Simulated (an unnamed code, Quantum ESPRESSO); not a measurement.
# LiC: band edges in two programs

How far can the band-edge numbers of LiC be trusted? Compute them twice, with different programs.

Program: Quantum ESPRESSO 7.5 and the unnamed code. Level of theory: DFT PBEsol, scalar-relativistic, plane waves, PseudoDojo stringent norm-conserving pseudopotentials, in the first sound run; inputs show where later runs differ. Results are calculated unless marked as measured.

## (1) Set-up

It takes space group Immm (No. 71, orthorhombic). The conventional cell has a = 3.652 Å, b = 4.831 Å, c = 5.434 Å, α = 90.00°, β = 90.00°, γ = 90.00°. Nearest to Li lie 6 C at 2.21 to 2.40 Å. C has 1 C at 1.23 Å and 6 Li at 2.21 to 2.40 Å nearest. Farther neighbours are not listed.

Coordinates:

```cif
data_structure
_symmetry_space_group_name_H-M 'P 1'
_symmetry_Int_Tables_number 1
_cell_length_a 4.0685
_cell_length_b 4.0685
_cell_length_c 4.0685
_cell_angle_alpha 126.665
_cell_angle_beta 107.155
_cell_angle_gamma 96.195
_cell_volume 47.94
loop_
_atom_site_label
_atom_site_type_symbol
_atom_site_fract_x
_atom_site_fract_y
_atom_site_fract_z
_atom_site_occupancy
Li1 Li 0.73600 0.23600 0.50000 1
Li2 Li 0.26400 0.76400 0.50000 1
C3 C 0.12690 0.00000 0.12690 1
C4 C 0.87310 0.00000 0.87310 1
```

## (2) Ground state, Quantum ESPRESSO

The self-consistent density of the unstrained cell, on which its band runs build.

The input, scf.in:

```
 &control
    calculation='scf',
    prefix='x',
    outdir='./tmp',
    pseudo_dir='./pseudo',
    tprnfor=.true.,
    tstress=.true.,
 /
 &system
    ibrav=0,
    nat=4,
    ntyp=2,
    ecutwfc=96.0,
    occupations='fixed',
    nbnd=9,
 /
 &electrons
    conv_thr=1.0d-12,
    mixing_beta=0.7,
    electron_maxstep=100,
 /
ATOMIC_SPECIES
 Li      6.9400  Li.upf
 C      12.0110  C.upf
CELL_PARAMETERS angstrom
    -1.826000000    2.415600000    2.717200000
     1.826000000   -2.415600000    2.717200000
     1.826000000    2.415600000   -2.717200000
ATOMIC_POSITIONS crystal
 Li     0.736000000   0.236000000   0.500000000
 Li     0.264000000   0.764000000   0.500000000
 C      0.126900000   0.000000000   0.126900000
 C      0.873100000   0.000000000   0.873100000
K_POINTS automatic
 8 8 8 0 0 0
```

Command:

```
OMP_NUM_THREADS=1 mpirun -n 4 pw.x -nk 4 -in scf.in > scf.out
```

What it wrote:

```text
Program PWSCF v.7.5

     This program is part of the open-source Quantum ESPRESSO suite
     for quantum simulation of materials; please cite
         "P. Giannozzi et al., J. Phys.:Condens. Matter 21 395502 (2009);
         "P. Giannozzi et al., J. Phys.:Condens. Matter 29 465901 (2017);
         "P. Giannozzi et al., J. Chem. Phys. 152 154105 (2020);
     in publications or presentations arising from this work. More details at

     Message from routine setup:
     using ibrav=0 with symmetry is DISCOURAGED, use correct ibrav instead

     G-vector sticks info
     --------------------
     sticks:   dense  smooth     PW     G-vecs:    dense   smooth      PW
     Sum        1783    1783    579                41077    41077    7459

     Using Slab Decomposition

     bravais-lattice index     =            0
     lattice parameter (alat)  =       7.6883  a.u.
     unit-cell volume          =     323.5221 (a.u.)^3
     number of atoms/cell      =            4
     number of atomic types    =            2
     number of electrons       =        14.00
     number of Kohn-Sham states=            9
     kinetic-energy cutoff     =      96.0000  Ry
     charge density cutoff     =     384.0000  Ry
     scf convergence threshold =      1.0E-12
     mixing beta               =       0.7000
     number of iterations used =            8  plain     mixing
     Exchange-correlation= PBESOL
                           (   1   4  10   8   0   0   0)

     celldm(1)=   7.688324  celldm(2)=   0.000000  celldm(3)=   0.000000
     celldm(4)=   0.000000  celldm(5)=   0.000000  celldm(6)=   0.000000

     crystal axes: (cart. coord. in units of alat)
               a(1) = (  -0.448816   0.593734   0.667865 )
               a(2) = (   0.448816  -0.593734   0.667865 )
               a(3) = (   0.448816   0.593734  -0.667865 )

     reciprocal axes: (cart. coord. in units 2 pi/alat)
               b(1) = ( -0.000000  0.842127  0.748654 )
               b(2) = (  1.114043  0.000000  0.748654 )
               b(3) = (  1.114043  0.842127  0.000000 )

     PseudoPot. # 1 for Li read from file:
     ./pseudo/Li.upf
     Pseudo is Norm-conserving, Zval =  3.0
     Using radial grid of 1944 points,  4 beta functions with:
                l(1) =   0
                l(2) =   0
                l(3) =   1
                l(4) =   1

     PseudoPot. # 2 for C  read from file:
     ./pseudo/C.upf
     Pseudo is Norm-conserving + core correction, Zval =  4.0
     Using radial grid of 1248 points,  4 beta functions with:
                l(1) =   0
                l(2) =   0
                l(3) =   1
                l(4) =   1

     atomic species   valence    mass     pseudopotential
     Li                3.00     6.94000     Li( 1.00)
     C                 4.00    12.01100     C ( 1.00)

      8 Sym. Ops., with inversion, found

   Cartesian axes

     site n.     atom                  positions (alat units)
         1        Li     tau(   1) = (   0.0000000   0.5937344   0.3152324  )
         2        Li     tau(   2) = (   0.4488156   0.0000000   0.3526328  )
         3        C      tau(   3) = (   0.0000000   0.1506898  -0.0000000  )
         4        C      tau(   4) = (   0.0000000   1.0367791  -0.0000000  )

     number of k points=    95
                       cart. coord. in units 2pi/alat
        k(    1) = (   0.0000000   0.0000000   0.0000000), wk =   0.0039062
        k(    2) = (   0.1392554   0.1052659   0.0000000), wk =   0.0156250
        k(    3) = (   0.2785108   0.2105318   0.0000000), wk =   0.0156250
        k(    4) = (   0.4177662   0.3157978   0.0000000), wk =   0.0156250
        k(    5) = (  -0.5570216  -0.4210637   0.0000000), wk =   0.0078125
        k(    6) = (   0.1392554   0.0000000   0.0935818), wk =   0.0156250
        k(    7) = (   0.2785108   0.1052659   0.0935818), wk =   0.0312500
        k(    8) = (   0.4177662   0.2105318   0.0935818), wk =   0.0312500
        k(    9) = (   0.5570216   0.3157978   0.0935818), wk =   0.0312500
        k(   10) = (  -0.4177662  -0.4210637   0.0935818), wk =   0.0312500
        k(   11) = (  -0.2785108  -0.3157978   0.0935818), wk =   0.0312500
        k(   12) = (  -0.1392554  -0.2105318   0.0935818), wk =   0.0312500
        k(   13) = (   0.0000000  -0.1052659   0.0935818), wk =   0.0156250
        k(   14) = (   0.2785108   0.0000000   0.1871635), wk =   0.0156250
        k(   15) = (   0.4177662   0.1052659   0.1871635), wk =   0.0312500
        k(   16) = (   0.5570216   0.2105318   0.1871635), wk =   0.0312500
[...]
k(   88) = (  -0.5570216   0.0000000   0.0000000), wk =   0.0078125
        k(   89) = (   0.0000000   0.0000000   0.5614905), wk =   0.0078125
        k(   90) = (  -1.1140432  -0.1052659  -0.0935818), wk =   0.0156250
        k(   91) = (  -0.9747878   0.0000000  -0.0935818), wk =   0.0156250
        k(   92) = (   0.0000000   0.6315955   0.0000000), wk =   0.0078125
        k(   93) = (  -0.9747878  -0.1052659   0.0000000), wk =   0.0156250
        k(   94) = (  -0.8355324   0.0000000   0.0000000), wk =   0.0078125
        k(   95) = (  -1.1140432  -0.8421273  -0.7486541), wk =   0.0039062

     Dense  grid:    41077 G-vectors     FFT dimensions: (  48,  48,  48)

     Initial potential from superposition of free atoms

     starting charge      13.9904, renormalised to      14.0000
     Starting wfcs are   12 randomized atomic wfcs

     per-process dynamical memory:    45.4 Mb

     Self-consistent Calculation

     iteration #  1     ecut=    96.00 Ry     beta= 0.70
     Davidson diagonalization with overlap
     ethr =  1.00E-02,  avg # of iterations =  2.2

     total energy              =     -52.85923442 Ry
     estimated scf accuracy    <       0.50152186 Ry

     iteration #  2     ecut=    96.00 Ry     beta= 0.70
     Davidson diagonalization with overlap
     ethr =  3.58E-03,  avg # of iterations =  2.0

     total energy              =     -52.99452803 Ry
     estimated scf accuracy    <       0.10670518 Ry

     iteration #  3     ecut=    96.00 Ry     beta= 0.70
     Davidson diagonalization with overlap
     ethr =  7.62E-04,  avg # of iterations =  2.0

     total energy              =     -53.01190363 Ry
     estimated scf accuracy    <       0.00141057 Ry

     iteration #  4     ecut=    96.00 Ry     beta= 0.70
     Davidson diagonalization with overlap
     ethr =  1.01E-05,  avg # of iterations =  4.0

     total energy              =     -53.01240766 Ry
     estimated scf accuracy    <       0.00040289 Ry

     iteration #  5     ecut=    96.00 Ry     beta= 0.70
     Davidson diagonalization with overlap
[...]
6.9705

          k = 0.4178 0.1053 0.1872 (  5132 PWs)   bands (ev):

   -41.8173 -41.7901 -11.2317  -1.8842  -1.4374  -0.2330   0.1222   4.8349
     6.6920

          k = 0.5570 0.2105 0.1872 (  5139 PWs)   bands (ev):

   -41.8144 -41.7924 -11.1671  -2.1337  -1.5933  -0.5731   0.4352   4.7653
     6.7619

          k = 0.6963 0.3158 0.1872 (  5142 PWs)   bands (ev):

[...]
k =-0.2785-0.4211 0.1872 (  5138 PWs)   bands (ev):

[...]
k =-0.1393-0.3158 0.1872 (  5132 PWs)   bands (ev):

[...]
k = 0.0000-0.2105 0.1872 (  5122 PWs)   bands (ev):

[...]
k = 0.1393-0.1053 0.1872 (  5132 PWs)   bands (ev):

[...]
k = 0.4178 0.0000 0.2807 (  5119 PWs)   bands (ev):

[...]
k = 0.5570 0.1053 0.2807 (  5139 PWs)   bands (ev):

[...]
k = 0.6963 0.2105 0.2807 (  5147 PWs)   bands (ev):

[...]
k = 0.8355 0.3158 0.2807 (  5138 PWs)   bands (ev):

[...]
k =-0.1393-0.4211 0.2807 (  5140 PWs)   bands (ev):

[...]
k = 0.0000-0.3158 0.2807 (  5132 PWs)   bands (ev):

[...]
k = 0.1393-0.2105 0.2807 (  5128 PWs)   bands (ev):

[...]
k = 0.2785-0.1053 0.2807 (  5126 PWs)   bands (ev):

[...]
k =-0.5570-0.0000-0.3743 (  5132 PWs)   bands (ev):

[...]
k =-0.4178 0.1053-0.3743 (  5139 PWs)   bands (ev):

[...]
k =-0.2785 0.2105-0.3743 (  5138 PWs)   bands (ev):

[...]
k =-0.1393 0.3158-0.3743 (  5139 PWs)   bands (ev):

[...]
k =-1.1140-0.4211-0.3743 (  5148 PWs)   bands (ev):

[...]
k =-0.2785-0.3158 0.2807 (  5139 PWs)   bands (ev):

[...]
k = 0.0000-0.1053 0.2807 (  5136 PWs)   bands (ev):

[...]
k = 0.0000-0.2105 0.3743 (  5147 PWs)   bands (ev):

[...]
k = 0.1393-0.1053 0.3743 (  5136 PWs)   bands (ev):

[...]
k =-1.1140-0.3158-0.2807 (  5149 PWs)   bands (ev):

[...]
k =-0.9748-0.2105-0.2807 (  5146 PWs)   bands (ev):

[...]
k =-0.8355-0.1053-0.2807 (  5152 PWs)   bands (ev):

[...]
k =-0.6963 0.0000-0.2807 (  5153 PWs)   bands (ev):

[...]
k = 0.0000 0.4211-0.1872 (  5152 PWs)   bands (ev):

[...]
k =-0.9748-0.3158-0.1872 (  5142 PWs)   bands (ev):

[...]
k =-0.8355-0.2105-0.1872 (  5148 PWs)   bands (ev):

[...]
k =-0.6963-0.1053-0.1872 (  5149 PWs)   bands (ev):

[...]
k =-0.5570 0.0000-0.1872 (  5151 PWs)   bands (ev):

[...]
k = 0.0000 0.3158-0.0936 (  5131 PWs)   bands (ev):

[...]
k = 0.1393 0.4211-0.0936 (  5151 PWs)   bands (ev):

[...]
k =-0.8355-0.3158-0.0936 (  5144 PWs)   bands (ev):

[...]
k =-0.6963-0.2105-0.0936 (  5154 PWs)   bands (ev):

[...]
k =-0.5570-0.1053-0.0936 (  5144 PWs)   bands (ev):

[...]
k =-0.4178 0.0000-0.0936 (  5127 PWs)   bands (ev):

[...]
k = 0.2785 0.4211 0.0000 (  5132 PWs)   bands (ev):

[...]
k =-0.6963-0.3158 0.0000 (  5145 PWs)   bands (ev):

[...]
k =-0.5570-0.2105 0.0000 (  5140 PWs)   bands (ev):

[...]
k =-0.4178-0.1053 0.0000 (  5129 PWs)   bands (ev):

[...]
k =-0.2785 0.0000 0.0000 (  5129 PWs)   bands (ev):

[...]
k = 0.5570 0.4211 0.3743 (  5152 PWs)   bands (ev):

[...]
k = 0.0000 0.0000 0.3743 (  5134 PWs)   bands (ev):

[...]
k = 0.0000-0.1053 0.4679 (  5146 PWs)   bands (ev):

[...]
k = 0.1393 0.0000 0.4679 (  5150 PWs)   bands (ev):

[...]
k =-1.1140-0.2105-0.1872 (  5158 PWs)   bands (ev):

[...]
k =-0.9748-0.1053-0.1872 (  5149 PWs)   bands (ev):

[...]
k =-0.8355 0.0000-0.1872 (  5153 PWs)   bands (ev):

[...]
k = 0.0000 0.5263-0.0936 (  5149 PWs)   bands (ev):

[...]
k =-0.9748-0.2105-0.0936 (  5133 PWs)   bands (ev):

[...]
k =-0.8355-0.1053-0.0936 (  5143 PWs)   bands (ev):

[...]
k =-0.6963 0.0000-0.0936 (  5145 PWs)   bands (ev):

[...]
k = 0.0000 0.4211 0.0000 (  5136 PWs)   bands (ev):

[...]
k = 0.1393 0.5263 0.0000 (  5152 PWs)   bands (ev):

[...]
k =-0.8355-0.2105 0.0000 (  5152 PWs)   bands (ev):

[...]
k =-0.6963-0.1053 0.0000 (  5152 PWs)   bands (ev):

[...]
k =-0.5570 0.0000 0.0000 (  5141 PWs)   bands (ev):

   -41.8174 -41.7895 -11.1744  -1.7987  -1.6356  -0.6588   0.1301   5.8889
     6.2462

          k = 0.0000 0.0000 0.5615 (  5146 PWs)   bands (ev):

   -41.8093 -41.7988 -11.2218  -2.7583  -1.4673  -0.2906   0.2045   7.7923
     8.1614

          k =-1.1140-0.1053-0.0936 (  5150 PWs)   bands (ev):

   -41.8102 -41.7978 -11.1989  -2.9453  -1.3531  -0.3378   0.1519   7.8646
     8.2769

          k =-0.9748 0.0000-0.0936 (  5154 PWs)   bands (ev):

   -41.8100 -41.7976 -11.1779  -2.8076  -1.3840  -0.6046   0.1216   7.8667
     7.9318

          k = 0.0000 0.6316 0.0000 (  5146 PWs)   bands (ev):

   -41.8125 -41.7956 -11.2166  -3.0352  -1.2342  -0.2647   0.3684   7.7877
     8.0118

          k =-0.9748-0.1053 0.0000 (  5143 PWs)   bands (ev):

   -41.8111 -41.7966 -11.1765  -2.8886  -1.2988  -0.6320   0.1863   7.5061
     8.3387

          k =-0.8355 0.0000 0.0000 (  5131 PWs)   bands (ev):

   -41.8119 -41.7952 -11.1445  -2.5903  -1.1890  -1.1490   0.1682   7.2789
     7.9512

          k =-1.1140-0.8421-0.7487 (  5160 PWs)   bands (ev):

   -41.8100 -41.7978 -11.1794  -2.9468  -1.3820  -0.3997  -0.0144   7.7993
     8.6937

     highest occupied, lowest unoccupied level (ev):     0.8299    4.2605

!    total energy              =     -53.01243604 Ry
     estimated scf accuracy    <          1.3E-13 Ry

     The total energy is the sum of the following terms:
     one-electron contribution =     -23.39841718 Ry
     hartree contribution      =      13.44292400 Ry
     xc contribution           =     -15.13229837 Ry
     ewald contribution        =     -27.92464449 Ry

     convergence has been achieved in  12 iterations

     Forces acting on atoms (cartesian axes, Ry/au):

     atom    1 type  1   force =     0.00000000   -0.00000000    0.00135755
     atom    2 type  1   force =    -0.00000000    0.00000000   -0.00135755
     atom    3 type  2   force =     0.00000000    0.11420865   -0.00000000
     atom    4 type  2   force =    -0.00000000   -0.11420865    0.00000000

     Total force =     0.161527     Total SCF correction =     0.000000

     Computing stress (Cartesian axis) and pressure

          total   stress  (Ry/bohr**3)                   (kbar)     P=       17.82
  -0.00014302   0.00000000   0.00000000          -21.04        0.00        0.00
   0.00000000   0.00067224   0.00000000            0.00       98.89        0.00
  -0.00000000   0.00000000  -0.00016588           -0.00        0.00      -24.40

     Writing all to output data dir ./tmp/x.save/ :
     XML data file, charge density, pseudopotentials, collected wavefunctions

   JOB DONE.
```

The job ended after 20 s (4 MPI ranks of Arm Neoverse V2, shared host; peak memory 0.1 GiB; 79 s of CPU time).

This step gave:

```yaml
free_energy: -721.2709 eV
energy_per_atom: -180.3177 eV
volume_per_atom: 11.99 Å³
pressure: 1.782 GPa
gap_on_the_ground_state_mesh: 3.431 eV
```

Force by atom:

| atom | x (eV/Å) | y (eV/Å) | z (eV/Å) | size |
| --- | --- | --- | --- | --- |
| Li1 | 0.00 | 0.00 | 0.03 | 0.03 |
| Li2 | 0.00 | 0.00 | -0.03 | 0.03 |
| C3 | 0.00 | 2.94 | 0.00 | 2.94 |
| C4 | 0.00 | -2.94 | 0.00 | 2.94 |

At this level the gap is 3.43 eV on the k-mesh of the self-consistent run, which can miss the band edges.

(Continued in part 2 of 5.)

[Launcher and loader lines and one remark on files are left out of these logs.]

[Logs are printed without paths, hosts, clocks, repeated set-up lines and the standing remarks that a program may print on its own settings, such as how far it seeks lower states.]

[Hosts, paths, dates, database ids (printed as entryN), source tags and the programs' standing remarks are cut or masked in the printed files.]
